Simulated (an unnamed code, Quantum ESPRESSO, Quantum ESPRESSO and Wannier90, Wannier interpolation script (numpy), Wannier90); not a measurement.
# TiAu: intrinsic Hall effects

Wanted: a Wannier model of TiAu with spin–orbit coupling, checked against the run, and its Hall response.

Calculated with Quantum ESPRESSO and Wannier90; PBEsol, plane waves, spinors with spin–orbit coupling; Wannier interpolation.

This is a report of a sequence of runs, with most program output left out.

## Step 1: The starting structure

The structure is cubic, space group Pm-3m (No. 221). Conventional cell: a = 3.254 Å, b = 3.254 Å, c = 3.254 Å, α = 90.00°, β = 90.00°, γ = 90.00°. Ti has 8 Au at 2.82 Å nearest. Nearest to Au lie 8 Ti at 2.82 Å. Farther neighbours are not listed.

The cell is taken from the Crystallography Open Database. 

## Step 2: The state with spin–orbit coupling

Anomalous and spin Hall currents need spin–orbit coupling here, so the states are spinors from the start. The run fixes the density and the energy scale for the windows of the Wannier step. With the coupling on, the direction of the moments lowers the symmetry and decides which components may be finite.

Starting order: parallel moments, majority spin along (0.00, 0.00, 1.00).

File scf.in:

```
&control
  calculation = 'scf', prefix = 'w', outdir = './tmp', pseudo_dir = './pseudo'
/
&system
  ibrav = 0, nat = 2, ntyp = 2
  ecutwfc = 71
  occupations = 'smearing', smearing = 'fd', degauss = 0.003675
  nbnd = 55
  noncolin = .true., lspinorb = .true.
  starting_magnetization(1) = 0.125, angle1(1) = 0.0000, angle2(1) = 0.0000
/
&electrons
  conv_thr = 1e-09, mixing_beta = 0.1, mixing_mode = 'TF', electron_maxstep = 100
/
CELL_PARAMETERS angstrom
 3.25400000 0.00000000 0.00000000
 0.00000000 3.25400000 0.00000000
 0.00000000 0.00000000 3.25400000
ATOMIC_SPECIES
 Ti 1.0 Ti.upf
 Au 1.0 Au.upf
ATOMIC_POSITIONS crystal
 Ti 0.50000000 0.50000000 0.50000000
 Au 0.00000000 0.00000000 0.00000000
K_POINTS automatic
 7 7 7 0 0 0
```

On the command line:

```console
$ OMP_NUM_THREADS=1 mpirun -n 2 pw.x -nk 2 -in scf.in > scf.out
```

It took 2.3 min on 2 MPI ranks of Arm Neoverse V1, shared host.

This step gave:

| Item | Value |
| --- | --- |
| Fermi energy | 17.26 eV |
| magnetization | 0, 0, 1.09 μB |
| absolute magnetization | 1.1 μB |

Spin moment in the sphere by atom:

| atom | x (μB) | y (μB) | z (μB) | size |
| --- | --- | --- | --- | --- |
| Ti1 | 0.000 | 0.000 | 0.778 | 0.778 |
| Au2 | 0.000 | 0.000 | 0.099 | 0.099 |

The run ends ferromagnetic, in the typed pattern.

## Step 3: States along a path

A path that lies mostly off the mesh serves as the test of the interpolation.

File bands.in:

```
&control
  calculation = 'bands', prefix = 'w', outdir = './tmp', pseudo_dir = './pseudo', verbosity = 'low'
/
&system
  ibrav = 0, nat = 2, ntyp = 2
  ecutwfc = 71
  occupations = 'smearing', smearing = 'fd', degauss = 0.003675
  nbnd = 55
  noncolin = .true., lspinorb = .true.
  starting_magnetization(1) = 0.125, angle1(1) = 0.0000, angle2(1) = 0.0000
/
&electrons
  conv_thr = 1e-09, mixing_beta = 0.1, mixing_mode = 'TF', electron_maxstep = 100, diago_full_acc = .true.
/
CELL_PARAMETERS angstrom
 3.25400000 0.00000000 0.00000000
 0.00000000 3.25400000 0.00000000
 0.00000000 0.00000000 3.25400000
ATOMIC_SPECIES
 Ti 1.0 Ti.upf
 Au 1.0 Au.upf
ATOMIC_POSITIONS crystal
 Ti 0.50000000 0.50000000 0.50000000
 Au 0.00000000 0.00000000 0.00000000
K_POINTS crystal_b
6
 0.00000000 0.00000000 0.00000000 10
 0.00000000 0.50000000 0.00000000 10
 0.50000000 0.50000000 0.00000000 10
 0.00000000 0.00000000 0.00000000 10
 0.50000000 0.50000000 0.50000000 10
 0.00000000 0.50000000 0.00000000 10
```

On the command line:

```console
$ OMP_NUM_THREADS=1 mpirun -n 2 pw.x -nk 2 -in bands.in > bands.out
```

Wall time 16 s (2 MPI ranks).

The run ended with an error.

## Step 4: States on the Wannier mesh

This interface needs every point of a uniform mesh, without symmetry, and many empty states for the outer window.

File nscf.in:

```
&control
  calculation = 'nscf', prefix = 'w', outdir = './tmp', pseudo_dir = './pseudo', verbosity = 'low'
/
&system
  ibrav = 0, nat = 2, ntyp = 2
  ecutwfc = 71
  occupations = 'smearing', smearing = 'fd', degauss = 0.003675
  nbnd = 90
  noncolin = .true., lspinorb = .true.
  starting_magnetization(1) = 0.125, angle1(1) = 0.0000, angle2(1) = 0.0000
  nosym = .true., noinv = .true.
/
&electrons
  conv_thr = 1e-09, mixing_beta = 0.1, mixing_mode = 'TF', electron_maxstep = 100, diago_full_acc = .true.
/
CELL_PARAMETERS angstrom
 3.25400000 0.00000000 0.00000000
 0.00000000 3.25400000 0.00000000
 0.00000000 0.00000000 3.25400000
ATOMIC_SPECIES
 Ti 1.0 Ti.upf
 Au 1.0 Au.upf
ATOMIC_POSITIONS crystal
 Ti 0.50000000 0.50000000 0.50000000
 Au 0.00000000 0.00000000 0.00000000
K_POINTS crystal
64
 0.0000000000 0.0000000000 0.0000000000 0.01562500
 0.0000000000 0.0000000000 0.2500000000 0.01562500
 0.0000000000 0.0000000000 0.5000000000 0.01562500
 ... (the rest of the uniform mesh)
```

On the command line:

```console
$ OMP_NUM_THREADS=1 mpirun -n 2 pw.x -nk 2 -in nscf.in > nscf.out
```

Wall time 3.4 min (2 MPI ranks).

## Step 5: Overlaps, projections and spin matrices

Overlaps between neighbouring points give spreads and the position operator; the spin matrices serve the spin current.

File pw2wan.in:

```
&inputpp
  outdir = './tmp', prefix = 'w', seedname = 'w'
  write_mmn = .true., write_amn = .true., write_spn = .true., spn_formatted = .true.
/
```

On the command line:

```console
$ OMP_NUM_THREADS=1 mpirun -n 2 pw2wannier90.x -in pw2wan.in > pw2wannier90.out
```

Wall time 43 s (2 MPI ranks); 86 s of CPU time.

## Step 6: Wannier90

The subspace is chosen for smoothness across the zone with the frozen states kept; with no localisation steps the functions are the projections of the trial orbitals on that subspace.

File w.win:

```
num_wann = 36
num_bands = 74
exclude_bands = 1-16
dis_win_max = 55.47
dis_froz_max = 20.26
dis_num_iter = 100
dis_conv_tol = 1e-7
dis_mix_ratio = 0.8
num_iter = 0
conv_tol = 1e-6
conv_window = 4
num_print_cycles = 50
guiding_centres = true
spinors = true
spn_formatted = true
write_u_matrices = true
begin projections
f=0.500000,0.500000,0.500000:s;p;d
f=0.000000,0.000000,0.000000:s;p;d
end projections
begin unit_cell_cart
ang
 3.25400000 0.00000000 0.00000000
 0.00000000 3.25400000 0.00000000
 0.00000000 0.00000000 3.25400000
end unit_cell_cart
begin atoms_frac
Ti 0.50000000 0.50000000 0.50000000
Au 0.00000000 0.00000000 0.00000000
end atoms_frac
mp_grid = 4 4 4
begin kpoints
 0.0000000000 0.0000000000 0.0000000000
 0.0000000000 0.0000000000 0.2500000000
 0.0000000000 0.0000000000 0.5000000000
 ... (the rest of the uniform mesh)
end kpoints
```

On the command line:

```console
$ OMP_NUM_THREADS=1 mpirun -n 2 wannier90.x w > wannier90.out
```

This step gave:

```
gauge-invariant spread : 27.67 Å²
diagonal spread        : 2.99e-4 Å²
off-diagonal spread    : 19.78 Å²
total spread           : 47.45 Å²
```

## Step 7: Hall conductivity by postw90

postw90 sums the same curvature point by point at zero temperature, here on a coarse mesh as a check of size and sign.

File w.win:

```
(the same file with)
berry = true
berry_task = ahc
berry_kmesh = 12 12 12
berry_curv_adpt_kmesh = 3
berry_curv_adpt_kmesh_thresh = 50
fermi_energy_min = 16.2601
fermi_energy_max = 18.2601
fermi_energy_step = 0.1
```

On the command line:

```console
$ OMP_NUM_THREADS=1 mpirun -n 2 postw90.x w > ahc.out
```

T = 0 K, mesh [12, 12, 12]. Table of anomalous Hall conductivity, xy by shift of the Fermi energy, zero at the Fermi energy typed for the model:

| shift of the Fermi energy (eV) | anomalous Hall conductivity, xy (S/cm) |
| --- | --- |
| -1.000 | 192 |
| -0.900 | 46 |
| -0.800 | 390 |
| -0.700 | 357 |
| -0.600 | 169 |
| -0.500 | -106 |
| -0.400 | -30 |
| -0.300 | -97.9 |
| -0.200 | 56.1 |
| -0.100 | -367 |
| 0.000 | -435 |
| 0.100 | -77.2 |
| 0.200 | 286 |
| 0.300 | 194 |
| 0.400 | 67.1 |
| 0.500 | 353 |
| 0.600 | -137 |
| 0.700 | 80.2 |
| 0.800 | 18.9 |
| 0.900 | -48.6 |
| 1.000 | -87.1 |

The scan is centred on the Fermi energy typed for the model. At zero temperature and on this coarse mesh it is a rough check.

## Step 8: Sums over the zone

The Berry curvature peaks sharply where spin–orbit coupling splits states near the Fermi energy, so the sum is repeated on finer meshes, and a temperature smooths the occupation step.

A script takes Wannier90's subspace and gauge as they are, with no iterations of its own, and reads the exact spin matrices. Pairs of states closer than 0.02 eV are damped in the spin and orbital sums (the key broadening serves the optics alone). Meshes are rounded to multiples of the Wannier mesh, and the results are averaged over the point group, which imposes its zeros and equalities. Vectors are given as (σ_yz, σ_zx, σ_xy). The axis is that of the majority spin, which the programs print as a positive magnetization (up less down electrons); the magnetic moment of electrons points against their spin, so papers that count along it give the other sign.

File berry.in:

```
seed = w
model = wannier90
reduce_mesh = true
fermi_energy = 17.26010
temperature = 300
threads = 2
electrons = 15
moments = -0.000 0.000 0.778  0.000 0.000 0.099
meshes = 20 20 20  44 44 44  64 64 64
outer_window = 8.23 55.47
frozen_window = 8.23 20.26
broadening = 0.1
plane = -0.5 -0.5 -0.0  1 0 0  0 1 0
plane_points = 61
node_window = 0.2
node_mesh = 14
```

On the command line:

```console
$ python berry.py berry.in
```

The job ended after 77 s (2 threads; peak memory 0.35 GiB).

The model could not be held against a path, so its sums are not taken as properties.

Read from the output:

```
least singular value of the projections : 0.1544
```

## Step 9: Spin Hall conductivity by postw90

postw90 gives one component by its own formula, as a check of size and sign.

File w.win:

```
(the same file with)
berry = true
berry_task = shc
shc_method = qiao
berry_kmesh = 12 12 12
shc_alpha = 1
shc_beta = 2
shc_gamma = 3
kubo_adpt_smr = false
kubo_smr_fixed_en_width = 0.1
fermi_energy_min = 16.2601
fermi_energy_max = 18.2601
fermi_energy_step = 0.1
```

On the command line:

```console
$ OMP_NUM_THREADS=1 mpirun -n 2 postw90.x w > shc.out
```

T = 0 K, mesh [12, 12, 12]. Table of spin Hall conductivity, z:xy by shift of the Fermi energy, zero at the Fermi energy typed for the model:

| shift of the Fermi energy (eV) | spin Hall conductivity, z:xy ((hbar/e) S/cm) |
| --- | --- |
| -1.000 | -28.4 |
| -0.900 | 276 |
| -0.800 | -117 |
| -0.700 | 91.9 |
| -0.600 | -41.9 |
| -0.500 | -85.1 |
| -0.400 | 204 |
| -0.300 | -76.2 |
| -0.200 | -53.1 |
| -0.100 | 423 |
| 0.000 | 605 |
| 0.100 | 327 |
| 0.200 | 64.3 |
| 0.300 | 3.3 |
| 0.400 | 14.9 |
| 0.500 | 29 |
| 0.600 | 42.3 |
| 0.700 | 65 |
| 0.800 | -80.9 |
| 0.900 | -112 |
| 1.000 | -26.5 |

The scan is centred on the Fermi energy typed for the model. At zero temperature and on this coarse mesh it is a rough check.

## Step 10: Outcome

```
Hall conductivities : none obtained
```

In words: No Hall value is taken from this chain: the model could not be checked on a path, as told above.

[Logs and program files are shortened in this print: banners, set-up blocks, solver, clock and traceback lines can be left out without a mark of their own.]

[Logs are printed without paths, hosts, clocks, repeated set-up lines and the standing remarks that a program may print on its own settings, such as how far it seeks lower states.]

[Hosts, paths, dates, database ids (printed as entryN), source tags and the programs' standing remarks are cut or masked in the printed files.]

[Where a cell is said to come from a database of computed structures, the database is the Materials Project.]

[Lattice constants of own cells that a recipe calls measured were typed without a cited source.]

[This study's Quantum ESPRESSO runs used version 7.5.]
